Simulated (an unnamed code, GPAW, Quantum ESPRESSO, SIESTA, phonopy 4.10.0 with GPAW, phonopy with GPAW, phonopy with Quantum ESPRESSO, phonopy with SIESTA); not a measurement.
# CsPbCl3 (Pm-3m): frozen phonons in the unit cell, part 2 of 3

Wanted: relaxed cell and Γ modes of CsPbCl3 (Pm-3m), from more than one program.

Quantum ESPRESSO 7.5; DFT LDA, plane waves, GBRV ultrasoft pseudopotentials (first level; the others are named where they enter).

So far, highest optical zone-centre mode (no LO-TO term) (cm⁻¹): step 5 (from forces to phonons, Quantum ESPRESSO LDA (own cell)) 163.

## Step 7: Forces on displaced atoms, GPAW LDA (own cell)

Level of this step: DFT LDA, scalar-relativistic, plane waves, GPAW PAW setups (GPAW).

The input, forces.py:

```python
import os
import numpy as np
from ase.io import read, write
from gpaw import GPAW, PW, FermiDirac
from glob import glob
from ase.parallel import parprint, world

def calculator(label):
    return GPAW(mode=PW(600), xc='LDA', kpts={'size': (6, 6, 6), 'gamma': True}, occupations=FermiDirac(0.01),
                convergence={'forces': 1e-4, 'density': 1e-7}, maxiter=200, txt=label + '.txt')

forces = []
for name in sorted(glob('POSCAR-*')):
    atoms = read(name, format='vasp')
    atoms.calc = calculator(name.replace('POSCAR', 'disp'))
    forces.append(atoms.get_forces())
    parprint(name, 'energy', round(atoms.get_potential_energy(), 6), 'eV  largest force', round(float(abs(forces[-1]).max()), 5), 'eV/A', flush=True)
if world.rank == 0:
    np.save('forces.npy', np.array(forces))
```

The input, POSCAR:

```
Cs Pb Cl
 1.0000000000000000
     5.5140776999999970    0.0000000000000000    0.0000000000000000
     0.0000000000000000    5.5140776999999970    0.0000000000000000
     0.0000000000000000    0.0000000000000000    5.5140776999999970
 Cs  Pb  Cl 
   1   1   3
Direct
  0.0000000000000000  0.0000000000000000  0.0000000000000000
  0.5000000000000000  0.5000000000000000  0.5000000000000000
  0.5000000000000000  0.5000000000000000  0.0000000000000000
  0.0000000000000000  0.5000000000000000  0.5000000000000000
  0.5000000000000000  0.0000000000000000  0.5000000000000000
```

The input, displace.py:

```python
import phonopy
from phonopy.interface.calculator import read_crystal_structure, write_supercells_with_displacements

cell, info = read_crystal_structure('POSCAR', interface_mode='vasp')
ph = phonopy.Phonopy(cell, supercell_matrix=[1, 1, 1], primitive_matrix='P')
ph.generate_displacements(distance=0.02)
write_supercells_with_displacements('vasp', ph.supercell, ph.supercells_with_displacements)
ph.save('phonopy_disp.yaml')
print(len(ph.supercells_with_displacements), 'displaced supercells of', len(ph.supercell), 'atoms')
```

Started as:

```sh
$ python displace.py
$ mpirun -n 4 gpaw python forces.py
```

The log of the run:

```text
POSCAR-001 energy -19.664547 eV  largest force 0.0049 eV/A
POSCAR-002 energy -19.663909 eV  largest force 0.06485 eV/A
POSCAR-003 energy -19.664267 eV  largest force 0.04109 eV/A
```

Numbers from this step:

* net force left over, by displaced cell: 0, 2.00e-5, 0 eV/Å

The largest force components lie between 0.0049 and 0.065 eV/Å; forces this small want a tight SCF.

## Step 8: Force constants by phonopy, GPAW LDA (own cell)

The input, phonons.py:

```python
import numpy as np
import phonopy

ph = phonopy.load('phonopy_disp.yaml', produce_fc=False, is_nac=False)
f = np.load('forces.npy')
ph.forces = f - f.mean(axis=1, keepdims=True)
ph.produce_force_constants()
ph.symmetrize_force_constants()
ph.run_qpoints([[0, 0, 0]])
print('THz', np.round(ph.qpoints.frequencies[0], 3))
ph.set_irreps([0, 0, 0], degeneracy_tolerance=0.05)
ph.show_irreps()
```

Started as:

```sh
$ python phonons.py
```

The log of the run:

```text
THz [-0.809 -0.809 -0.809 -0.59  -0.59  -0.59   0.     0.     0.     1.269
  1.269  1.269  4.812  4.812  4.812]

-------------------------------
  Irreducible representations
-------------------------------
q-point: [0. 0. 0.]
Point group: m-3m
Point group at q-point: m-3m

Original rotation matrices:

     1         2         3         4         5         6
 --------  --------  --------  --------  --------  --------
  1  0  0  -1  0  0   0 -1  0   0  1  0  -1  0  0   1  0  0
  0  1  0   0 -1  0   1  0  0  -1  0  0   0 -1  0   0  1  0
  0  0  1   0  0 -1   0  0  1   0  0 -1   0  0  1   0  0 -1

     7         8         9        10        11        12
 --------  --------  --------  --------  --------  --------
  0  1  0   0 -1  0   1  0  0  -1  0  0   0 -1  0   0  1  0
 -1  0  0   1  0  0   0 -1  0   0  1  0  -1  0  0   1  0  0
  0  0  1   0  0 -1   0  0 -1   0  0  1   0  0 -1   0  0  1

    13        14        15        16        17        18
 --------  --------  --------  --------  --------  --------
 -1  0  0   1  0  0   0  1  0   0 -1  0   0  0  1   0  0 -1
  0  1  0   0 -1  0   1  0  0  -1  0  0   1  0  0  -1  0  0
  0  0 -1   0  0  1   0  0 -1   0  0  1   0  1  0   0 -1  0

    19        20        21        22        23        24
 --------  --------  --------  --------  --------  --------
  0  0  1   0  0 -1   0  0  1   0  0 -1   0  0  1   0  0 -1
  0 -1  0   0  1  0  -1  0  0   1  0  0   0  1  0   0 -1  0
  1  0  0  -1  0  0   0 -1  0   0  1  0  -1  0  0   1  0  0

    25        26        27        28        29        30
 --------  --------  --------  --------  --------  --------
  0  0 -1   0  0  1   0  0 -1   0  0  1   0  0 -1   0  0  1
  1  0  0  -1  0  0   0 -1  0   0  1  0  -1  0  0   1  0  0
  0 -1  0   0  1  0  -1  0  0   1  0  0   0  1  0   0 -1  0

    31        32        33        34        35        36
 --------  --------  --------  --------  --------  --------
  0  0 -1   0  0  1   0  1  0   0 -1  0   1  0  0  -1  0  0
[...]
37        38        39        40        41        42
 --------  --------  --------  --------  --------  --------
[...]
43        44        45        46        47        48
 --------  --------  --------  --------  --------  --------
[...]
Transformation matrix:

 1.000  0.000  0.000
 0.000  1.000  0.000
 0.000  0.000  1.000

Rotation matrices after transformation matrix:

     E         i        C4        S4       C4^2       sgh
 --------  --------  --------  --------  --------  --------
[...]
C4        S4       C4^2       sgh       C2        sgd
 --------  --------  --------  --------  --------  --------
[...]
C4^2       sgh       C2        sgd       C3        S6
 --------  --------  --------  --------  --------  --------
[...]
C2        sgd       C3        S6        C4        S4
 --------  --------  --------  --------  --------  --------
[...]
C3        S6        C2        sgd       C3        S6
 --------  --------  --------  --------  --------  --------
[...]
C4        S4        C3        S6        C4        S4
 --------  --------  --------  --------  --------  --------
[...]
0  1  0   0 -1  0   0  0  1   0  0 -1   0  0  1   0  0 -1
  1  0  0  -1  0  0   1  0  0  -1  0  0   0 -1  0   0  1  0

    C3        S6        C2        sgd       C3        S6
 --------  --------  --------  --------  --------  --------
  0 -1  0   0  1  0  -1  0  0   1  0  0   0 -1  0   0  1  0
  0  0  1   0  0 -1   0  0  1   0  0 -1   0  0 -1   0  0  1
 -1  0  0   1  0  0   0  1  0   0 -1  0   1  0  0  -1  0  0

    C2        sgd       C3        S6        C4        S4
 --------  --------  --------  --------  --------  --------
 -1  0  0   1  0  0   0  1  0   0 -1  0   1  0  0  -1  0  0
  0  0 -1   0  0  1   0  0 -1   0  0  1   0  0 -1   0  0  1
  0 -1  0   0  1  0  -1  0  0   1  0  0   0  1  0   0 -1  0

Character table:

  1 (  -0.809): T1u
    ( 3,   0.0) ( 3, 180.0) ( 1,   0.0) ( 1, 180.0) ( 1, 180.0) ( 1,   0.0)
    ( 1,   0.0) ( 1, 180.0) ( 1, 180.0) ( 1,   0.0) ( 1, 180.0) ( 1,   0.0)
    ( 1, 180.0) ( 1,   0.0) ( 1, 180.0) ( 1,   0.0) ( 0,   0.0) ( 0,   0.0)
    ( 1, 180.0) ( 1,   0.0) ( 0,   0.0) ( 0,   0.0) ( 1,   0.0) ( 1, 180.0)
    ( 0,   0.0) ( 0,   0.0) ( 1, 180.0) ( 1,   0.0) ( 0,   0.0) ( 0,   0.0)
    ( 1,   0.0) ( 1, 180.0) ( 0,   0.0) ( 0,   0.0) ( 1,   0.0) ( 1, 180.0)
    ( 0,   0.0) ( 0,   0.0) ( 1, 180.0) ( 1,   0.0) ( 0,   0.0) ( 0,   0.0)
    ( 1, 180.0) ( 1,   0.0) ( 0,   0.0) ( 0,   0.0) ( 1,   0.0) ( 1, 180.0)

  4 (  -0.590): T2u
    ( 3,   0.0) ( 3, 180.0) ( 1, 180.0) ( 1,   0.0) ( 1, 180.0) ( 1,   0.0)
    ( 1, 180.0) ( 1,   0.0) ( 1, 180.0) ( 1,   0.0) ( 1,   0.0) ( 1, 180.0)
    ( 1, 180.0) ( 1,   0.0) ( 1,   0.0) ( 1, 180.0) ( 0,   0.0) ( 0,   0.0)
    ( 1,   0.0) ( 1, 180.0) ( 0,   0.0) ( 0,   0.0) ( 1, 180.0) ( 1,   0.0)
    ( 0,   0.0) ( 0,   0.0) ( 1,   0.0) ( 1, 180.0) ( 0,   0.0) ( 0,   0.0)
    ( 1, 180.0) ( 1,   0.0) ( 0,   0.0) ( 0,   0.0) ( 1, 180.0) ( 1,   0.0)
    ( 0,   0.0) ( 0,   0.0) ( 1,   0.0) ( 1, 180.0) ( 0,   0.0) ( 0,   0.0)
    ( 1,   0.0) ( 1, 180.0) ( 0,   0.0) ( 0,   0.0) ( 1, 180.0) ( 1,   0.0)

  7 (  -0.000): T1u
[...]
10 (   1.269): T1u
[...]
13 (   4.812): T1u
    ( 3,   0.0) ( 3, 180.0) ( 1,   0.0) ( 1, 180.0) ( 1, 180.0) ( 1,   0.0)
    ( 1,   0.0) ( 1, 180.0) ( 1, 180.0) ( 1,   0.0) ( 1, 180.0) ( 1,   0.0)
    ( 1, 180.0) ( 1,   0.0) ( 1, 180.0) ( 1,   0.0) ( 0,   0.0) ( 0,   0.0)
    ( 1, 180.0) ( 1,   0.0) ( 0,   0.0) ( 0,   0.0) ( 1,   0.0) ( 1, 180.0)
    ( 0,   0.0) ( 0,   0.0) ( 1, 180.0) ( 1,   0.0) ( 0,   0.0) ( 0,   0.0)
    ( 1,   0.0) ( 1, 180.0) ( 0,   0.0) ( 0,   0.0) ( 1,   0.0) ( 1, 180.0)
    ( 0,   0.0) ( 0,   0.0) ( 1, 180.0) ( 1,   0.0) ( 0,   0.0) ( 0,   0.0)
    ( 1, 180.0) ( 1,   0.0) ( 0,   0.0) ( 0,   0.0) ( 1,   0.0) ( 1, 180.0)
```

Numbers from this step:

```yaml
highest_optical_zone_centre_mode_no_lo_to_term: 160.5 cm⁻¹
lowest_optical_zone_centre_mode: -26.97 cm⁻¹
```

No LO-TO term; unit eigenvectors of the mass-weighted matrix. Modes at Γ, with each element's share of the kinetic energy (negative means imaginary):

```
mode  frequency (cm⁻¹)  symmetry  Cs %  Pb %  Cl %
   1             -27.0       T1u    46     1    53
   2             -27.0       T1u    46     1    53
   3             -27.0       T1u    46     1    53
   4             -19.7       T2u     0     0   100
   5             -19.7       T2u     0     0   100
   6             -19.7       T2u     0     0   100
   7               0.0       T1u    30    46    24
   8               0.0       T1u    30    46    24
   9               0.0       T1u    30    46    24
  10              42.3       T1u    24    39    37
  11              42.3       T1u    24    39    37
  12              42.3       T1u    24    39    37
  13             160.5       T1u     0    14    86
  14             160.5       T1u     0    14    86
  15             160.5       T1u     0    14    86
```

The highest optical mode goes from 163.1 cm⁻¹ in the first level to 160.5 cm⁻¹, in a cell 0.1 % smaller.

## Step 9: The two compared: Quantum ESPRESSO LDA GBRV ultrasoft 40 (own cell) and GPAW LDA 600 (own cell)

Modes are matched by rank at each shared wavevector, so modes of unlike symmetry can be paired where their order differs.

Numbers from this step:

```
root-mean-square difference : 2.03 cm⁻¹
largest difference          : 2.61 cm⁻¹
```

Mode numbers are those of the first run; the acoustic modes at Γ are left out. Frequencies side by side, by row:

```
q (reciprocal lattice)  mode  Quantum ESPRESSO LDA GBRV ultrasoft 40 (own cell) (cm⁻¹)  GPAW LDA 600 (own cell) (cm⁻¹)
                 0 0 0     1                                                    -29.21                          -26.97
                 0 0 0     2                                                    -29.21                          -26.97
                 0 0 0     3                                                    -29.21                          -26.97
                 0 0 0     4                                                    -21.77                          -19.66
                 0 0 0     5                                                    -21.77                          -19.66
                 0 0 0     6                                                    -21.77                          -19.66
                 0 0 0    10                                                      41.9                           42.33
                 0 0 0    11                                                      41.9                           42.33
                 0 0 0    12                                                      41.9                           42.33
                 0 0 0    13                                                     163.1                           160.5
                 0 0 0    14                                                     163.1                           160.5
                 0 0 0    15                                                     163.1                           160.5
```

The largest difference on the solved modes is 2.6 cm⁻¹, 1.6 % of the first level's highest frequency.

## Step 10: The level's own cell, SIESTA LDA DZP

A level has its own equilibrium cell, which is sought here; levels that aren't relaxed below take the first one's cell. Strictly confined atomic orbitals (DZP) keep the basis small; forces then carry an error of the basis and a ripple from the real-space grid.

This step: DFT LDA, numerical atomic orbitals (DZP), PseudoDojo norm-conserving pseudopotentials converted to PSML (SIESTA 5.4.2).

The input, relax.py:

```python
import os
import numpy as np
from ase.io import read, write
from ase.units import Rydberg
from ase.calculators.siesta import Siesta
from ase.calculators.siesta.parameters import Species
from ase.constraints import FixSymmetry
from ase.optimize import BFGS
from ase.filters import FrechetCellFilter

def calculator(label):
    return Siesta(label='siesta', directory=label, command='mpirun -n 4 siesta < PREFIX.fdf > PREFIX.out', xc='PW92', basis_set='DZP',
                  energy_shift=0.005 * Rydberg, mesh_cutoff=800 * Rydberg, spin='non-polarized', pseudo_path=os.path.abspath('pseudo'), symlink_pseudos=True,
                  species=[Species(symbol=e, basis_set='DZP', pseudopotential=e + '.psml') for e in ['Cs', 'Pb', 'Cl']],
                  fdf_arguments={'kgrid.MonkhorstPack': ['6 0 0 0.0', '0 6 0 0.0', '0 0 6 0.0'], 'SCF.DM.Tolerance': 1e-6, 'MaxSCFIterations': 200, 'SCF.MustConverge': True,
                                 'ElectronicTemperature': '0.01 eV', 'SCF.Mixer.Weight': 0.2, 'SCF.Mixer.History': 8, 'Diag.ParallelOverK': True,
                                 'Grid.CellSampling': ['0.5 0.5 0.0', '0.5 0.0 0.5', '0.0 0.5 0.5']})

atoms = read('POSCAR')
atoms.set_constraint(FixSymmetry(atoms, symprec=1e-3))
atoms.calc = calculator('relax')
opt = BFGS(FrechetCellFilter(atoms), trajectory='relax.traj')
if not opt.run(fmax=0.002, steps=80):
    raise RuntimeError('relaxation not converged')
print('cell', atoms.cell.cellpar().round(4), 'volume per atom', round(atoms.get_volume() / len(atoms), 4))
```

The input, POSCAR:

```
Cs Pb Cl
 1.0000000000000000
     5.5154796999999993    0.0000000000000000    0.0000000000000000
     0.0000000000000000    5.5154796999999993    0.0000000000000000
     0.0000000000000000    0.0000000000000000    5.5154796999999993
 Cs  Pb  Cl 
   1   1   3
Direct
  0.0000000000000000  0.0000000000000000  0.0000000000000000
  0.5000000000000000  0.5000000000000000  0.5000000000000000
  0.5000000000000000  0.5000000000000000  0.0000000000000000
  0.0000000000000000  0.5000000000000000  0.5000000000000000
  0.5000000000000000  0.0000000000000000  0.5000000000000000
```

Started as:

```sh
$ python relax.py
```

The log of the run:

```text
[clock times left out]
Step          Energy          fmax
BFGS:    0    -3893.978023        0.075230
BFGS:    1    -3893.978256        0.070792
BFGS:    2    -3893.980090        0.002536
BFGS:    3    -3893.980091        0.000031
cell [ 5.5363  5.5363  5.5363 90.     90.     90.    ] volume per atom 33.9386
```

Relaxation path:

```
step  energy less that of the first step (eV)  volume (Å³)
   1                                   0.0000       167.78
   2                                  -0.0002       167.89
   3                                  -0.0021       169.63
   4                                  -0.0021       169.69
```

```
conventional cell, symmetrised  before  after  change
                         a (Å)   5.515  5.536  +0.4 %
                         b (Å)   5.515  5.536  +0.4 %
                         c (Å)   5.515  5.536  +0.4 %
              volume (Å³/atom)   33.56  33.94  +1.1 %
```

Final coordinates:

```cif
data_structure
_symmetry_space_group_name_H-M 'P 1'
_symmetry_Int_Tables_number 1
_cell_length_a 5.5363
_cell_length_b 5.5363
_cell_length_c 5.5363
_cell_angle_alpha 90.000
_cell_angle_beta 90.000
_cell_angle_gamma 90.000
_cell_volume 169.69
loop_
_atom_site_label
_atom_site_type_symbol
_atom_site_fract_x
_atom_site_fract_y
_atom_site_fract_z
_atom_site_occupancy
Cs1 Cs 0.00000 0.00000 0.00000 1
Pb2 Pb 0.50000 0.50000 0.50000 1
Cl3 Cl 0.50000 0.50000 0.00000 1
Cl4 Cl 0.00000 0.50000 0.50000 1
Cl5 Cl 0.50000 0.00000 0.50000 1
```

Numbers from this step:

- volume per atom: 33.94 Å³

Its volume is 1.1 % above that of the first level.

## Step 11: Displaced cells, SIESTA LDA DZP (own cell)

The input, forces.py:

```python
import os
import numpy as np
from ase.io import read, write
from ase.units import Rydberg
from ase.calculators.siesta import Siesta
from ase.calculators.siesta.parameters import Species
from glob import glob

def calculator(label):
    return Siesta(label='siesta', directory=label, command='mpirun -n 4 siesta < PREFIX.fdf > PREFIX.out', xc='PW92', basis_set='DZP',
                  energy_shift=0.005 * Rydberg, mesh_cutoff=800 * Rydberg, spin='non-polarized', pseudo_path=os.path.abspath('pseudo'), symlink_pseudos=True,
                  species=[Species(symbol=e, basis_set='DZP', pseudopotential=e + '.psml') for e in ['Cs', 'Pb', 'Cl']],
                  fdf_arguments={'kgrid.MonkhorstPack': ['6 0 0 0.0', '0 6 0 0.0', '0 0 6 0.0'], 'SCF.DM.Tolerance': 1e-6, 'MaxSCFIterations': 200, 'SCF.MustConverge': True,
                                 'ElectronicTemperature': '0.01 eV', 'SCF.Mixer.Weight': 0.2, 'SCF.Mixer.History': 8, 'Diag.ParallelOverK': True,
                                 'Grid.CellSampling': ['0.5 0.5 0.0', '0.5 0.0 0.5', '0.0 0.5 0.5']})

forces = []
for name in sorted(glob('POSCAR-*')):
    atoms = read(name, format='vasp')
    atoms.calc = calculator(name.replace('POSCAR', 'disp'))
    forces.append(atoms.get_forces())
    print(name, 'energy', round(atoms.get_potential_energy(), 6), 'eV  largest force', round(float(abs(forces[-1]).max()), 5), 'eV/A', flush=True)
np.save('forces.npy', np.array(forces))
```

The input, POSCAR:

```
Cs Pb Cl
 1.0000000000000000
     5.5363206999999983    0.0000000000000000    0.0000000000000000
     0.0000000000000000    5.5363206999999983    0.0000000000000000
     0.0000000000000000    0.0000000000000000    5.5363206999999983
 Cs  Pb  Cl 
   1   1   3
Direct
  0.0000000000000000  0.0000000000000000  0.0000000000000000
  0.5000000000000000  0.5000000000000000  0.5000000000000000
  0.5000000000000000  0.5000000000000000  0.0000000000000000
  0.0000000000000000  0.5000000000000000  0.5000000000000000
  0.5000000000000000  0.0000000000000000  0.5000000000000000
```

displace.py is that of step 7.

Started as:

```sh
$ python displace.py
$ python forces.py
```

The log of the run:

```text
POSCAR-001 energy -3893.980068 eV  largest force 0.00335 eV/A
POSCAR-002 energy -3893.979307 eV  largest force 0.07877 eV/A
POSCAR-003 energy -3893.979698 eV  largest force 0.05664 eV/A
```

Worked out from the results:

```
net force left over, by displaced cell : 0, 2.30e-4, 2.00e-5 eV/Å
```

The largest force components lie between 0.0034 and 0.079 eV/Å; forces this small want a tight SCF.

(Continued in part 3 of 3.)

[Host names and launcher messages were left out of these logs when they were recorded.]

[Logs are printed without paths, hosts, clocks, repeated set-up lines and the standing remarks that a program may print on its own settings, such as how far it seeks lower states.]

[Hosts, paths, dates, database ids (printed as entryN), source tags and the programs' standing remarks are cut or masked in the printed files.]
